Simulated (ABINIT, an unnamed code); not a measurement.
# NaF (Villiaumite): G0W0 with ABINIT, start to end, part 2 of 3

How does a plane-wave GW calculation on NaF (Villiaumite) run from the first input to the gap?

ABINIT 10.8.3.22 (patched build); PBEsol and many-body steps on it, plane waves. Known limits of the many-body steps: not at the basis limit; coarse k mesh.

So far. Step 2 (Ground state): The gap is direct, at Γ.

## (3) Bands along the symmetry lines

Level of this step: DFT, PBEsol, plane waves, norm-conserving pseudopotentials (ABINIT).

The cheap functional maps the bands first; the places of the edges decide which points the dearer methods must see.

Contents of run.abi:

```
acell 3*1.0 Angstrom
rprim 
  -0.000000000000 2.320000000000 2.320000000000
  2.320000000000 -0.000000000000 2.320000000000
  2.320000000000 2.320000000000 -0.000000000000
ntypat 2
znucl 11 9
natom 2
typat 1 2
xred 
  0.000000000000 0.000000000000 0.000000000000
  0.500000000000 0.500000000000 0.500000000000
pp_dirpath "pseudos"
pseudos "Na.upf, F.upf"
ecut 38
iscf -2
irdden 1
kptopt 0
nkpt 50
kpt 
  0.00000000 0.00000000 0.00000000
  0.06250000 0.00000000 0.06250000
  0.12500000 0.00000000 0.12500000
  0.18750000 0.00000000 0.18750000
  0.25000000 0.00000000 0.25000000
  0.31250000 0.00000000 0.31250000
  0.37500000 0.00000000 0.37500000
  0.43750000 0.00000000 0.43750000
  0.50000000 0.00000000 0.50000000
  0.51562500 0.03125000 0.51562500
  0.53125000 0.06250000 0.53125000
  0.54687500 0.09375000 0.54687500
  0.56250000 0.12500000 0.56250000
  0.57812500 0.15625000 0.57812500
  0.59375000 0.18750000 0.59375000
  0.60937500 0.21875000 0.60937500
  0.62500000 0.25000000 0.62500000
  0.37500000 0.37500000 0.75000000
  0.32812500 0.32812500 0.65625000
  0.28125000 0.28125000 0.56250000
  0.23437500 0.23437500 0.46875000
  0.18750000 0.18750000 0.37500000
  0.14062500 0.14062500 0.28125000
  0.09375000 0.09375000 0.18750000
  0.04687500 0.04687500 0.09375000
  0.00000000 0.00000000 0.00000000
  0.06250000 0.06250000 0.06250000
  0.12500000 0.12500000 0.12500000
  0.18750000 0.18750000 0.18750000
  0.25000000 0.25000000 0.25000000
  0.31250000 0.31250000 0.31250000
  0.37500000 0.37500000 0.37500000
  0.43750000 0.43750000 0.43750000
  0.50000000 0.50000000 0.50000000
  0.50000000 0.46875000 0.53125000
  0.50000000 0.43750000 0.56250000
  0.50000000 0.40625000 0.59375000
  0.50000000 0.37500000 0.62500000
  0.50000000 0.34375000 0.65625000
  0.50000000 0.31250000 0.68750000
  0.50000000 0.28125000 0.71875000
  0.50000000 0.25000000 0.75000000
  0.50000000 0.21875000 0.71875000
  0.50000000 0.18750000 0.68750000
  0.50000000 0.15625000 0.65625000
  0.50000000 0.12500000 0.62500000
  0.50000000 0.09375000 0.59375000
  0.50000000 0.06250000 0.56250000
  0.50000000 0.03125000 0.53125000
  0.50000000 0.00000000 0.50000000
istwfk *1
nband 15
nbdbuf 2
tolwfr 1e-08
nstep 40
prtwf 0
prtvol 0
indata_prefix "in"
outdata_prefix "out"
tmpdata_prefix "tmp"
```

On the command line:

```sh
abinit run.abi > log
```

Numbers of over 12 decimals in the logs are rounded to 6 here.

Output:

```text
.Version 10.8.3.22 of ABINIT. v10.8.2 released Aug 2026.

 Symmetries : space group Fm -3 m (#225); Bravais cF (face-center cubic)
[... echo of the input left out ...]
== DATASET  1 ==================================================================
-   mpi_nproc: 1, omp_nthreads: -1 (-1 if OMP is not activated)

--- !DatasetInfo
iteration_state: {dtset: 1, }
dimensions: {natom: 2, nkpt: 50, mband: 15, nsppol: 1, nspinor: 1, nspden: 1, mpw: 1917, }
cutoff_energies: {ecut:  38.0, pawecutdg:  -1.0, }
electrons: {nelect:   1.60000000E+01, charge:   0.00000000E+00, occopt:   1.00000000E+00, tsmear:   1.00000000E-02, }

 Real(R)+Recip(G) space primitive vectors, cartesian coordinates (Bohr,Bohr^-1):
 R(1)=  0.0000000  4.3841646  4.3841646  G(1)= -0.1140468  0.1140468  0.1140468
 R(2)=  4.3841646  0.0000000  4.3841646  G(2)=  0.1140468 -0.1140468  0.1140468
 R(3)=  4.3841646  4.3841646  0.0000000  G(3)=  0.1140468  0.1140468 -0.1140468
 Unit cell volume ucvol=  1.6853517E+02 bohr^3
 Angles (23,13,12)=  6.00000000E+01  6.00000000E+01  6.00000000E+01 degrees

 getcut: wavevector=  0.0000  0.0000  0.0000  ngfft=  36  36  36
         ecut(hartree)=     38.000   => boxcut(ratio)=   2.09240

--- Pseudopotential description ------------------------------------------------
- Na Generated using ONCVPSP code by D. R. Hamann
- 11.00000   9.00000  180301                  znucl, zion, pspdat
12 -116133 1 -1 2016                          pspcod,pspxc,lmax,lloc,mmax
     nproj     2     2     0
  pspatm : epsatm=    9.32918808
         --- l  ekb(1:nproj) -->
             0    2.657905   -0.678300
             1   -6.761319   -2.404728
 pspatm: atomic psp has been read  and splines computed

- F Generated using ONCVPSP code by D. R. Hamann
-  9.00000   7.00000  180301                  znucl, zion, pspdat
12 -116133 2 -1 832                           pspcod,pspxc,lmax,lloc,mmax
     nproj     2     2     1
  pspatm : epsatm=    4.89824381
         --- l  ekb(1:nproj) -->
             0    6.506434    1.065875
[...]
2   -2.394754
 pspatm: atomic psp has been read  and splines computed

--------------------------------------------------------------------------------

================================================================================
 prteigrs : about to open file out_EIG
 Non-SCF case, kpt    1 (  0.00000  0.00000  0.00000), residuals and eigenvalues=
  7.19E-09  1.24E-09  1.47E-09  4.36E-09  7.57E-09  9.87E-10  7.36E-09  9.32E-09
  3.52E-09  5.08E-10  3.61E-09  8.49E-09  2.40E-09  3.65E-09  3.80E-08
 -1.7737E+00 -7.5210E-01 -7.4655E-01 -7.4655E-01 -7.4655E-01 -5.4556E-02
 -5.4556E-02 -5.4556E-02  1.7257E-01  6.4004E-01  6.4004E-01  6.4004E-01
[...]
Non-SCF case, kpt    2 (  0.06250  0.00000  0.06250), residuals and eigenvalues=
  3.82E-09  2.94E-09  1.89E-09  4.81E-09  1.90E-09  5.13E-09  1.75E-09  7.87E-10
[...]
2.24E-09  8.69E-09  3.18E-09  7.75E-09  4.12E-09  4.29E-09  2.60E-09  7.29E-09
  4.77E-09  2.44E-09  1.10E-09  7.22E-09  3.60E-09  2.87E-09  6.10E-09
[...]
Non-SCF case, kpt   49 (  0.50000  0.03125  0.53125), residuals and eigenvalues=
[...]
Non-SCF case, kpt   50 (  0.50000  0.00000  0.50000), residuals and eigenvalues=
[...]
-1.7730E+00 -7.5172E-01 -7.4850E-01 -7.4850E-01 -7.4300E-01 -1.0180E-01
 -6.9487E-02 -6.9487E-02  4.2184E-01  4.2876E-01  4.4297E-01  6.6616E-01
[...]
--- !ResultsGS
iteration_state: {dtset: 1, }
comment   : Summary of ground state results
lattice_vectors:
- [ -0.0000000,   4.3841646,   4.3841646, ]
- [  4.3841646,  -0.0000000,   4.3841646, ]
- [  4.3841646,   4.3841646,  -0.0000000, ]
lattice_lengths: [   6.20015,    6.20015,    6.20015, ]
lattice_angles: [ 60.000,  60.000,  60.000, ] # degrees, (23, 13, 12)
lattice_volume:   1.6853517E+02
convergence: {deltae:  0.000E+00, res2:  0.000E+00, residm:  9.992E-09, diffor:  0.000E+00, }
etotal    :  -7.03042563E+01
entropy   :   0.00000000E+00
fermie    :  -5.45562277E-02
cartesian_stress_tensor: null
pressure_GPa: null
xred      :
- [  0.0000E+00,   0.0000E+00,   0.0000E+00, Na]
- [  5.0000E-01,   5.0000E-01,   5.0000E-01,  F]
cartesian_forces: null
force_length_stats: {min: null, max: null, mean: null, }

 Integrated electronic density in atomic spheres:
 ------------------------------------------------
 Atom  Sphere_radius  Integrated_density
[...]
================================================================================

 ----iterations are completed or convergence reached----

 Mean square residual over all n,k,spin=   35.177E-10; max=  99.925E-10
 reduced coordinates (array xred) for    2 atoms
       0.000000000000      0.000000000000      0.000000000000
       0.500000000000      0.500000000000      0.500000000000

 cartesian coordinates (angstrom) at end:
    1      0.000000     0.000000     0.000000
    2      2.320000     2.320000     2.320000
 length scales=  1.889726125908  1.889726125908  1.889726125908 bohr
              =  1.000000000000  1.000000000000  1.000000000000 angstroms
 prteigrs : about to open file out_EIG
 Eigenvalues (hartree) for nkpt=  50  k points:
 kpt#   1, nband= 15, wtk=  1.00000, kpt=  0.0000  0.0000  0.0000 (reduced coord)
[...]
kpt#   2, nband= 15, wtk=  1.00000, kpt=  0.0625  0.0000  0.0625 (reduced coord)
[...]
kpt#   3, nband= 15, wtk=  1.00000, kpt=  0.1250  0.0000  0.1250 (reduced coord)
[...]
kpt#  49, nband= 15, wtk=  1.00000, kpt=  0.5000  0.0313  0.5313 (reduced coord)
  -1.77305   -0.75169   -0.75003   -0.74853   -0.74142   -0.10153   -0.06985   -0.06973
   0.42188    0.42866    0.44437    0.66195    0.66845    0.82830    1.00123
 kpt#  50, nband= 15, wtk=  1.00000, kpt=  0.5000  0.0000  0.5000 (reduced coord)
  -1.77305   -0.75172   -0.74850   -0.74850   -0.74300   -0.10180   -0.06949   -0.06949
   0.42184    0.42876    0.44297    0.66616    0.66616    0.82396    1.00144

== END DATASET(S) ==============================================================
================================================================================

 -outvars: echo values of variables after computation  --------
            nband          15
             nkpt          50
          spgroup         225
 [... the other variables as echoed above ...]

 Calculation completed.
```

This step gave:

```yaml
gap: 6.181 eV
k_of_the_valence_top: 0, 0, 0
k_of_the_conduction_bottom: 0, 0, 0
least_direct_gap: 6.181 eV
```

The gap is 6.181 eV, as in the run before at this level.

The electronic bands at the labelled points (eV, zero at the top of the highest filled band; v1 is the highest filled band, c1 the lowest empty one):

```tsv
point	v4	v3	v2	v1	c1	c2	c3	c4
Γ	-18.83	0.00	0.00	0.00	6.18	18.90	18.90	18.90
halfway	-18.38	-0.91	-0.21	-0.21	8.61	14.86	19.00	19.28
X	-18.73	-1.29	-0.41	-0.41	12.96	13.15	13.54	19.61
halfway	-18.55	-1.23	-0.54	-0.40	12.98	13.10	13.84	19.30
U	-18.34	-1.07	-0.83	-0.37	12.67	13.05	14.64	19.28
jump to K	-18.34	-1.07	-0.83	-0.37	12.67	13.05	14.64	19.28
halfway	-18.24	-1.02	-0.32	-0.16	8.81	14.56	18.13	20.85
Γ	-18.83	0.00	0.00	0.00	6.18	18.90	18.90	18.90
halfway	-18.29	-0.90	-0.13	-0.13	8.04	15.00	19.64	19.64
L	-18.02	-1.59	-0.25	-0.25	10.62	12.33	19.98	19.98
halfway	-18.16	-1.31	-0.58	-0.34	11.62	12.57	17.02	18.85
W	-18.32	-0.88	-0.88	-0.57	13.04	13.04	15.13	16.77
halfway	-18.46	-1.17	-0.55	-0.49	12.98	13.11	14.12	18.27
X	-18.73	-1.29	-0.41	-0.41	12.96	13.15	13.54	19.61
```

The electronic bands as a text plot (rows in eV, shown from -8.0 to 12.2 only):

```
   11.8 |          ++      +                          ++
   10.9 |         +         ++                   +++++
   10.1 |                     ++                +
    9.2 |       ++                             +
    8.4 |     ++                +           +++
    7.6 |    +                   ++        +
    6.7 | +++                      +++  +++
    5.9 |+                            ++
    5.0 |
    4.2 |
    3.4 |
    2.5 |
    1.7 |
    0.8 |
    0.0 |***********************************************       **
   -0.9 |    ******** *************        ****      ***********
   -1.7 |            *                         ********         *
   -2.5 |
   -3.4 |
   -4.2 |
   -5.1 |
   -5.9 |
   -6.7 |
   -7.6 |
         Γ           X  U|K            Γ         L        W     X
```

## (4) Empty states on the mesh, 4×4×4 mesh, 90 bands

The sums over transitions need many empty states on a uniform mesh; this step solves for them.

Contents of run.abi:

```
acell 3*1.0 Angstrom
rprim 
  -0.000000000000 2.320000000000 2.320000000000
  2.320000000000 -0.000000000000 2.320000000000
  2.320000000000 2.320000000000 -0.000000000000
ntypat 2
znucl 11 9
natom 2
typat 1 2
xred 
  0.000000000000 0.000000000000 0.000000000000
  0.500000000000 0.500000000000 0.500000000000
pp_dirpath "pseudos"
pseudos "Na.upf, F.upf"
ecut 38
ngkpt 4 4 4
nshiftk 1
shiftk 0 0 0
kptopt 1
chksymbreak 0
iscf -2
irdden 1
istwfk *1
nband 90
nbdbuf 8
tolwfr 1e-09
nstep 60
prtvol 0
indata_prefix "in"
outdata_prefix "out"
tmpdata_prefix "tmp"
```

On the command line:

```sh
abinit run.abi > log
```

Output:

```text
.Version 10.8.3.22 of ABINIT. v10.8.2 released Aug 2026.

 Symmetries : space group Fm -3 m (#225); Bravais cF (face-center cubic)
[... echo of the input left out ...]
== DATASET  1 ==================================================================
-   mpi_nproc: 1, omp_nthreads: -1 (-1 if OMP is not activated)

--- !DatasetInfo
iteration_state: {dtset: 1, }
dimensions: {natom: 2, nkpt: 8, mband: 90, nsppol: 1, nspinor: 1, nspden: 1, mpw: 1917, }
cutoff_energies: {ecut:  38.0, pawecutdg:  -1.0, }
electrons: {nelect:   1.60000000E+01, charge:   0.00000000E+00, occopt:   1.00000000E+00, tsmear:   1.00000000E-02, }

 Real(R)+Recip(G) space primitive vectors, cartesian coordinates (Bohr,Bohr^-1):
 R(1)=  0.0000000  4.3841646  4.3841646  G(1)= -0.1140468  0.1140468  0.1140468
 R(2)=  4.3841646  0.0000000  4.3841646  G(2)=  0.1140468 -0.1140468  0.1140468
 R(3)=  4.3841646  4.3841646  0.0000000  G(3)=  0.1140468  0.1140468 -0.1140468
 Unit cell volume ucvol=  1.6853517E+02 bohr^3
 Angles (23,13,12)=  6.00000000E+01  6.00000000E+01  6.00000000E+01 degrees

 getcut: wavevector=  0.0000  0.0000  0.0000  ngfft=  36  36  36
         ecut(hartree)=     38.000   => boxcut(ratio)=   2.09240

--- Pseudopotential description ------------------------------------------------
- Na Generated using ONCVPSP code by D. R. Hamann
- 11.00000   9.00000  180301                  znucl, zion, pspdat
12 -116133 1 -1 2016                          pspcod,pspxc,lmax,lloc,mmax
     nproj     2     2     0
  pspatm : epsatm=    9.32918808
         --- l  ekb(1:nproj) -->
             0    2.657905   -0.678300
             1   -6.761319   -2.404728
 pspatm: atomic psp has been read  and splines computed

- F Generated using ONCVPSP code by D. R. Hamann
-  9.00000   7.00000  180301                  znucl, zion, pspdat
12 -116133 2 -1 832                           pspcod,pspxc,lmax,lloc,mmax
     nproj     2     2     1
  pspatm : epsatm=    4.89824381
         --- l  ekb(1:nproj) -->
             0    6.506434    1.065875
[...]
2   -2.394754
 pspatm: atomic psp has been read  and splines computed

--------------------------------------------------------------------------------

================================================================================
 prteigrs : about to open file out_EIG
 Non-SCF case, kpt    1 (  0.00000  0.00000  0.00000), residuals and eigenvalues=
  9.96E-11  5.03E-10  1.83E-10  4.04E-10  4.91E-10  3.72E-10  6.90E-10  2.72E-10
  7.42E-11  1.05E-10  7.14E-11  1.68E-10  1.14E-10  1.57E-10  4.21E-10  4.85E-11
  5.20E-11  6.12E-11  8.72E-11  7.09E-10  1.92E-10  8.34E-10  1.15E-10  3.72E-10
[...]
2.86E-05  3.48E-04
 -1.7737E+00 -7.5210E-01 -7.4655E-01 -7.4655E-01 -7.4655E-01 -5.4556E-02
 -5.4556E-02 -5.4556E-02  1.7257E-01  6.4004E-01  6.4004E-01  6.4004E-01
  7.3704E-01  8.2696E-01  8.2696E-01  9.2422E-01  9.2422E-01  9.2422E-01
[...]
4.5051E+00  4.5051E+00  4.5900E+00  4.6014E+00  4.6014E+00  4.6014E+00
  4.6397E+00  4.6397E+00  4.6616E+00  4.7097E+00  4.7098E+00  4.7102E+00
 prteigrs : prtvol=0 or 1, do not print more k-points.

--- !ResultsGS
iteration_state: {dtset: 1, }
comment   : Summary of ground state results
lattice_vectors:
- [ -0.0000000,   4.3841646,   4.3841646, ]
- [  4.3841646,  -0.0000000,   4.3841646, ]
- [  4.3841646,   4.3841646,  -0.0000000, ]
lattice_lengths: [   6.20015,    6.20015,    6.20015, ]
lattice_angles: [ 60.000,  60.000,  60.000, ] # degrees, (23, 13, 12)
lattice_volume:   1.6853517E+02
convergence: {deltae:  0.000E+00, res2:  0.000E+00, residm:  9.807E-10, diffor:  0.000E+00, }
etotal    :  -7.03042563E+01
entropy   :   0.00000000E+00
fermie    :  -5.45562277E-02
cartesian_stress_tensor: null
pressure_GPa: null
xred      :
- [  0.0000E+00,   0.0000E+00,   0.0000E+00, Na]
- [  5.0000E-01,   5.0000E-01,   5.0000E-01,  F]
cartesian_forces: null
force_length_stats: {min: null, max: null, mean: null, }

 Integrated electronic density in atomic spheres:
 ------------------------------------------------
 Atom  Sphere_radius  Integrated_density
[...]
================================================================================

 ----iterations are completed or convergence reached----

 Mean square residual over all n,k,spin=   31.338E-11; max=  98.065E-11
 reduced coordinates (array xred) for    2 atoms
       0.000000000000      0.000000000000      0.000000000000
       0.500000000000      0.500000000000      0.500000000000

 cartesian coordinates (angstrom) at end:
    1      0.000000     0.000000     0.000000
    2      2.320000     2.320000     2.320000
 length scales=  1.889726125908  1.889726125908  1.889726125908 bohr
              =  1.000000000000  1.000000000000  1.000000000000 angstroms
 prteigrs : about to open file out_EIG
 Eigenvalues (hartree) for nkpt=   8  k points:
 kpt#   1, nband= 90, wtk=  0.01563, kpt=  0.0000  0.0000  0.0000 (reduced coord)
[...]
4.26576    4.26576    4.26576    4.47887    4.47887    4.50510    4.50510    4.50510
   4.59000    4.60142    4.60142    4.60142    4.63970    4.63970    4.66159    4.70974
   4.70978    4.71025
 prteigrs : prtvol=0 or 1, do not print more k-points.

== END DATASET(S) ==============================================================
================================================================================

 -outvars: echo values of variables after computation  --------
            nband          90
             nkpt           8
          spgroup         225
 [... the other variables as echoed above ...]

 Calculation completed.
```

This step gave:

* gap: 6.181 eV
* k of the valence top: 0, 0, 0
* k of the conduction bottom: 0, 0, 0
* least direct gap: 6.181 eV
* k points computed: 8
* lowest point of the top converged band, above the valence top: 116.0911 eV

On this mesh the gap is 6.181 eV.

## (5) Screening, 4×4×4 mesh, 82 bands, screening to 217.7 eV

The RPA dielectric matrix is built and inverted for each q.

This step: RPA screening on PBEsol, plane waves, norm-conserving pseudopotentials.

run.abi, as its differences from that of step 4:

```diff
@@ -20,10 +20,11 @@
 chksymbreak 0
-iscf -2
-irdden 1
 istwfk *1
-nband 90
-nbdbuf 8
-tolwfr 1e-09
-nstep 60
-prtvol 0
+occopt 1
+irdwfk 1
+optdriver 3
+nband 82
+ecuteps 8
+inclvkb 2
+awtr 1
+symchi 1
 indata_prefix "in"
```

On the command line:

```sh
abinit run.abi > log
```

Output:

```text
.Version 10.8.3.22 of ABINIT. v10.8.2 released Aug 2026.

 Symmetries : space group Fm -3 m (#225); Bravais cF (face-center cubic)
[... echo of the input left out ...]
== DATASET  1 ==================================================================
-   mpi_nproc: 1, omp_nthreads: -1 (-1 if OMP is not activated)

--- !DatasetInfo
iteration_state: {dtset: 1, }
dimensions: {natom: 2, nkpt: 8, mband: 82, nsppol: 1, nspinor: 1, nspden: 1, mpw: 1917, }
cutoff_energies: {ecut:  38.0, pawecutdg:  -1.0, }
electrons: {nelect:   1.60000000E+01, charge:   0.00000000E+00, occopt:   1.00000000E+00, tsmear:   1.00000000E-02, }

 SCREENING: Calculation of the susceptibility and dielectric matrices

 Based on a program developped by R.W. Godby, V. Olevano, G. Onida, and L. Reining.
 Incorporated in ABINIT by V. Olevano, G.-M. Rignanese, and M. Torrent.
.Using double precision arithmetic ; gwpc =  8

[... cell and pseudopotentials left out ...]
--------------------------------------------------------------------------------

 ==== K-mesh for the wavefunctions ====
 Number of points in the irreducible wedge :     8
[... list of points left out ...]
 Together with 48 symmetry operations and time-reversal symmetry
 yields    64 points in the full Brillouin Zone.

 ==== Q-mesh for the screening function ====
 Number of points in the irreducible wedge :     8
[... list of points left out ...]
 Together with 48 symmetry operations and time-reversal symmetry
 yields    64 points in the full Brillouin Zone.

 setmesh: FFT mesh size selected  =    25x   25x   25
          total number of points  =        15625

 vcoul_init : cutoff-mode = AUXILIARY_FUNCTION
 q-points for optical limit:   1
     1)      0.000010    0.000020    0.000030

- screening: taking advantage of time-reversal symmetry
- Maximum band index for partially occupied states nbvw = 8
- Remaining bands to be divided among processors   nbcw = 74
- Number of bands treated by each node ~74

 Number of electrons calculated from density =   16.0000; Expected =   16.0000
 average of density, n =  0.094936
 r_s =    1.3599
 omega_plasma =   29.7215 [eV]

 calculating chi0 at frequencies [eV] :
  1    0.000000E+00    0.000000E+00
  2    0.000000E+00    2.972147E+01

--------------------------------------------------------------------------------
  q-point number  1        q = ( 0.000000, 0.000000, 0.000000) [r.l.u.]
--------------------------------------------------------------------------------
[... chi0 elements left out ...]
 For q-point:  0.000010 0.000020 0.000030
  dielectric constant =   1.8257
  dielectric constant without local fields =   1.9249

  Average fulfillment of the sum rule on Im[epsilon] for q-point    1 :     59.70  [%]
[... wings left out ...]
  q-point number  2        q = ( 0.250000, 0.000000, 0.000000) [r.l.u.]
--------------------------------------------------------------------------------
[... chi0 elements left out ...]
  Average fulfillment of the sum rule on Im[epsilon] for q-point    2 :     73.15  [%]

 [... 6 further q-points ...]
```

Numbers from this step:

```yaml
eps_infinity_with_local_fields_on_this_mesh_along_the_program_s_q_direction: 1.826
the_same_without_local_fields: 1.925
plasma_frequency: 29.72 eV
plane_waves_in_the_screening_matrix: 169
```

Local fields lower ε∞ by 5 %. On a Γ-centred mesh this coarse the value itself is usually too large, while a short band sum pulls it down.

[end of part 2 of 3]

[Paths, hosts, dates, memory and timing lines, banners, echoed tables and standing remarks are left out of the program output.]

[Logs are printed without paths, hosts, clocks, repeated set-up lines and the standing remarks that a program may print on its own settings, such as how far it seeks lower states.]

[Runs of the session that timed out or met a known fault of the program may be left out.]

[Hosts, paths, dates, database ids (printed as entryN), source tags and the programs' standing remarks are cut or masked in the printed files.]

[G0W0 gaps are taken among the corrected bands and points alone; a level outside them can change the order at an edge.]

[Where the unnamed code stands beside ABINIT at settings called matched, ABINIT's density can come from a denser mesh and the files from another edition; pairs whose starting gaps differed by over 0.03 eV were left out, so agreement reads better than it is.]
